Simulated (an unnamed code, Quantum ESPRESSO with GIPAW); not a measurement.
# KCSN: from the crystal structure to its NMR spectrum

Aim: the magnetic shielding tensor of every site in KCSN and the field gradients at its nuclei.

Method: DFT, PBEsol, plane-wave PAW (pslibrary 1.0.0 recipes), scalar-relativistic, GIPAW; a patched development version of the program, in Quantum ESPRESSO with GIPAW 8.0dev (patched build).

This is a report of a sequence of runs, with most program output left out.

## Step 1: Set-up

The structure is orthorhombic, space group Ima2 (No. 46). The conventional cell has a = 7.910 Å, b = 6.759 Å, c = 6.751 Å, α = 90.00°, β = 90.00°, γ = 90.00°. K has 4 N at 2.96 to 3.50 Å and 4 S at 3.26 to 3.32 Å and 2 C at 3.58 Å nearest. Nearest to S lie 2 C at 1.64 to 3.30 Å and 4 K at 3.26 to 3.32 Å. N has 2 C at 1.19 to 3.46 Å and 4 K at 2.96 to 3.50 Å nearest. Nearest to C lie 2 N at 1.19 to 3.46 Å and 2 S at 1.64 to 3.30 Å and 2 K at 3.58 Å. Farther neighbours and most contacts between anions are not listed.

Coordinates:

```cif
data_structure
_symmetry_space_group_name_H-M 'P 1'
_symmetry_Int_Tables_number 1
_cell_length_a 6.2015
_cell_length_b 6.2015
_cell_length_c 6.2015
_cell_angle_alpha 100.745
_cell_angle_beta 113.958
_cell_angle_gamma 114.048
_cell_volume 180.47
loop_
_atom_site_label
_atom_site_type_symbol
_atom_site_fract_x
_atom_site_fract_y
_atom_site_fract_z
_atom_site_occupancy
K1 K 0.22425 0.72425 0.50000 1
K2 K 0.22425 0.22425 0.00000 1
S3 S 0.73331 0.84457 0.38874 1
S4 S 0.45583 0.34457 0.61126 1
N5 N 0.80112 0.17244 0.12868 1
N6 N 0.04376 0.67244 0.87132 1
C7 C 0.76811 0.03294 0.23517 1
C8 C 0.79777 0.53294 0.76483 1
```

The cell is a computed entry of the Materials Project; it need not be the form that is stable at ambient conditions.

This structure had its atoms relaxed beforehand (DFT, PBEsol, plane-wave PAW, default files (PAW set soft_2), scalar-relativistic, the unnamed code), starting from the database entry, since shieldings follow bond lengths closely.

## Step 2: Ground state

GIPAW is a response on top of the ground state, so the wavefunctions come first. Their errors pass straight into the induced current, hence the tight threshold. No empty states are asked for: the response is solved without them. The mesh has a spacing of 0.33 Å⁻¹ at most. The PAW files were made with ld1.x from the pslibrary 1.0.0 recipes, with GIPAW reconstruction switched on.

scf.in

```
&control
  calculation = 'scf'
  prefix = 'x'
  outdir = './tmp/'
  pseudo_dir = './'
/
&system
  ibrav = 0
  nat = 8
  ntyp = 4
  ecutwfc = 55
  ecutrho = 340
  nbnd = 24
/
&electrons
  conv_thr = 1.0d-10
  mixing_beta = 0.7
  electron_maxstep = 100
/
ATOMIC_SPECIES
  K 39.098 K.pbesol-spn-kjpaw_psl.1.0.0-gipaw.UPF
  S 32.060 S.pbesol-n-kjpaw_psl.1.0.0-gipaw.UPF
  N 14.007 N.pbesol-n-kjpaw_psl.1.0.0-gipaw.UPF
  C 12.011 C.pbesol-n-kjpaw_psl.1.0.0-gipaw.UPF
CELL_PARAMETERS angstrom
  -3.95523600 3.37947900 3.37538700
  3.95523600 -3.37947900 3.37538700
  3.95523600 3.37947900 -3.37538700
ATOMIC_POSITIONS crystal
  K 0.22424730 0.72424730 0.50000000
  K 0.22424730 0.22424730 0.00000000
  S 0.73330930 0.84457113 0.38873817
  S 0.45583296 0.34457113 0.61126183
  N 0.80112279 0.17244100 0.12868178
  N 0.04375922 0.67244100 0.87131822
  C 0.76810826 0.03294157 0.23516669
  C 0.79777488 0.53294157 0.76483331
K_POINTS automatic
  4 4 4 0 0 0
```

Command:

```console
$ mpirun -np 4 pw.x -nk 4 -in scf.in > scf.out
```

It converged in 16 cycles to an estimated accuracy of 3e-11 Ry, on 18 irreducible k-points.

## Step 3: GIPAW: job nmr

The job finds the current that a weak uniform field induces (applied as a long wave, q_gipaw) and the field that this current makes at each nucleus. On atoms with p or d valence electrons much of the paramagnetic part arises close to the nucleus, where the PAW partial waves rebuild the true states. pawproj makes the reconstruction use the PAW data sets' own projectors.

nmr.in

```
&inputgipaw
  job = 'nmr'
  prefix = 'x'
  tmp_dir = './tmp/'
  restart_mode = 'from_scratch'
  verbosity = 'low'
  q_gipaw = 0.01
  spline_ps = .true.
  conv_threshold = 1.0d-14
  use_nmr_macroscopic_shape = .false.
  pawproj(1) = .true.
  pawproj(2) = .true.
  pawproj(3) = .true.
  pawproj(4) = .true.
/
```

Command:

```console
$ mpirun -np 4 gipaw.x -in nmr.in > nmr.out
```

The f-sum rule is met to 0.0028 of 50.6 (0.006 %). Converged shieldings require that this miss be small, but a small miss does not prove them. This build smooths some augmentation functions of the files as it reads them, which, it says, moves results; by how much was not measured here.

From the symmetric part of each tensor, with principal values σ11 ≤ σ22 ≤ σ33: σ_iso is their mean, the span is σ33 − σ11 and the skew 3(σ_iso − σ22)/span. (gipaw.x prints an anisotropy in another convention.)

```tsv
site	atom no.	atoms in cell	σ_iso (ppm)	span (ppm)	skew
K	1	2	1182.9	44.7	0.49
S	3	2	667.5	355.1	0.84
N	5	2	-4.7	456.8	0.96
C	7	2	23.9	362.0	0.98
```

The macroscopic shape term is switched off. For a spherical sample the valence susceptibility of this run would add about 8 ppm to every site, a rough estimate, since the susceptibility converges slowly and lacks part of the PAW terms. Differences within the crystal don't depend on it, but shieldings of different compounds can't be compared to better than a few ppm without it.

In this run the largest span is that of N (site symmetry m), with principal values -159.9, -151.1 and 296.9 ppm. On S the most shielded direction lies along its short bond to C: a field along the bond can't mix the bonding orbital with those across it, so the paramagnetic term is smallest there. On N the most shielded direction lies along its short bond to C: a field along the bond can't mix the bonding orbital with those across it, so the paramagnetic term is smallest there.

How the isotropic values are made up (ppm). The core part is that of the free atom's core; bare is the current of the smooth valence states; the last two are what the PAW spheres add to the diamagnetic and the paramagnetic current:

```tsv
site	core	bare	reconstruction, dia	reconstruction, para
K	1192.4	119.9	-3.5	-125.9
S	978.8	42.3	-5.4	-348.2
N	235.2	-41.6	6.0	-204.3
C	200.0	-61.1	4.6	-119.6
```

## Step 4: Quadrupolar couplings

14N, 39K and 33S have a quadrupole moment, which couples to the field gradient and broadens the lines. The gradient is a property of the ground-state density and needs no response; it is taken from a second code that counts the whole PAW charge. C_Q = eQV_zz/h, with Q = 0.02044 barn for 14N, 0.0603 barn for 39K, -0.0694 barn for 33S.

This step: DFT, PBEsol, plane-wave PAW, default files (PAW set soft_2), scalar-relativistic, field gradients (unnamed code), on the same atoms.

input.yaml

```yaml
crystal:
  lattice:
    - [-3.955236, 3.379479, 3.375387]
    - [3.955236, -3.379479, 3.375387]
    - [3.955236, 3.379479, -3.375387]
  atoms:
    - { symbol: K, position: [0.2242472969, 0.7242472969, 0.5] }
    - { symbol: K, position: [0.2242472969, 0.2242472969, 0.0] }
    - { symbol: S, position: [0.7333093008, 0.8445711302, 0.3887381707] }
    - { symbol: S, position: [0.4558329595, 0.3445711302, 0.6112618293] }
    - { symbol: "N", position: [0.8011227866, 0.172441004, 0.1286817827] }
    - { symbol: "N", position: [0.0437592213, 0.672441004, 0.8713182173] }
    - { symbol: C, position: [0.7681082588, 0.032941569, 0.2351666897] }
    - { symbol: C, position: [0.7977748793, 0.532941569, 0.7648333103] }
kpoints:
  mp_grid: { grid: [4, 4, 4] }
scf:
  occupations: { method: fixed }
hamiltonian:
  xc: pbesol
output:
  forces: false
  stress: false
  efg: { quadrupole_moments_barn: { K: 0.0603, S: -0.0694, "N": 0.02044 } }
```

Command:

```console
$ dft run input.yaml --threads 4 --pin off --max-ram 8192MiB --backend cpu --events-out ev --progress --plain --runs-dir out
```

Run time: 0.72 s. Hardware: 4 threads; peak memory 0.51 GiB; 2.3 s of CPU time.

The same from gipaw.x, job efg, which warns that it leaves out the neighbours' augmentation charge. V_zz in 10²¹ V/m²:

```tsv
site	unnamed code	gipaw.x	η_Q, first	η_Q, second
K	0.663	0.728	0.04	0.12
S	21.700	21.504	0.01	0.01
N	-4.878	-5.547	0.02	0.00
C	-3.041	-4.993	0.01	0.02
```

Among gradients over 0.05 the ratio is farthest from one on C, by 64 %; the first column is used below.

The coupling of 33S on S (spin 3/2, C_Q -36.41 MHz) is strong: ν_Q = 3C_Q/[2I(2I−1)] reaches 59 % of the Zeeman splitting at 9.4 T. Second-order theory fails there; such lines are recorded static at high field, or by NQR.

## Step 5: NMR parameters by site

A shielding is counted from the bare nucleus and a shift from a reference compound, with the opposite sign. Here the reference is a mean over several measured solids, with the slope held at one.

Shifts follow from reference lines fitted to measured solids with this functional and these files. 13C: δ = (162.2 − σ), zero at TMS, fitted to 6 measured values, from C, KHCO3, Li2CO3, MgCO3, Na2CO3 and SiC, with a scatter of 0.77 ppm r.m.s., on σ without the shape term. Kinds of site that fitted badly were split off after the misses were seen, so the scatter is that of the points kept.

Covalently bonded atoms count as neighbours within 1.18 times the sum of their radii. Otherwise a cation's neighbours lie within 1.2 times its shortest bond (1.3 for large cations, each anion's radius taken off where they differ), and an anion's are the cations that count it.

```tsv
site	atom no.	atoms in cell	surroundings	bonds (Å)	δ_iso (ppm)	C_Q (MHz)	η_Q
K	1	2	KN4S4	2.96 to 3.50	-	0.97	0.04
S	3	2	bound to C	1.641	-	-36.4	0.01
N	5	2	bound to C	1.185	-	-2.41	0.02
C	7	2	CNS	1.19 to 1.64	138.3	-	-
```

Simulated spectrum: 13C static powder, 9.4 T (100.7 MHz), lines broadened by 7.2 ppm; rigid lattice, with dipolar and J couplings left out.

δ (ppm), intensity and a bar:
```
      304       0.00 
      290       0.00 
      276       0.01 
      262       0.35 ###########
      256       1.00 ##############################
      249       0.68 ####################
      235       0.41 ############
      221       0.32 ##########
      208       0.28 ########
      194       0.24 #######
      181       0.22 #######
      168       0.20 ######
      154       0.19 ######
      140       0.18 #####
      126       0.16 #####
      113       0.16 #####
       99       0.15 #####
       85       0.15 ####
       72       0.14 ####
       58       0.14 ####
       44       0.13 ####
       32       0.13 ####
       18       0.13 ####
        4       0.12 ####
      -10       0.12 ####
      -23       0.12 ###
      -37       0.11 ###
      -51       0.11 ###
      -64       0.11 ###
      -78       0.11 ###
      -92       0.10 ###
     -104       0.02 #
     -118       0.00 
     -132       0.00 
     -145       0.00
```

Most prominent maxima (ppm: height): 256: 1.00.

Simulated spectrum: 15N MAS at 12.5 kHz, 18.8 T (81.2 MHz), lines broadened by 1.9 ppm; the axis counts ppm from the isotropic position of N, as −Δσ; rigid lattice, with dipolar and J couplings left out. Its lines over 1.5 % of the strongest:

```tsv
offset (ppm)	area
308.0	0.03
154.0	0.40
0.0	1.00
-154.0	0.22
-308.0	0.11
```

Spinning sidebands lie 154.0 ppm apart.

## Step 6: Results

| Item | Value |
| --- | --- |
| 13C shift | 138.3 ppm |
| 15N shielding without shape term | -4.7 ppm |
| 14N size of C_Q | 2.41 MHz |
| 39K shielding without shape term | 1182.9 ppm |
| 39K size of C_Q | 0.97 MHz |
| 33S shielding without shape term | 667.5 ppm |
| 33S size of C_Q | 36.41 MHz |

In words: 13C has one site (CNS), with isotropic shift 138.3 ppm. No sound run at another cutoff or mesh is at hand, so convergence rests on the f-sum rule and on experience with these files. This build of gipaw.x prints that it is not audited and that its numbers are no references by themselves. It also reports spline_ps as false although the input sets it; why was not traced.

[Logs are printed without paths, hosts, clocks, repeated set-up lines and the standing remarks that a program may print on its own settings, such as how far it seeks lower states.]

[Hosts, paths, dates, database ids (printed as entryN), source tags and the programs' standing remarks are cut or masked in the printed files.]

[Where no reference line passes its bar on scatter, no shift is given, so a measured shift of this compound may stand uncompared.]
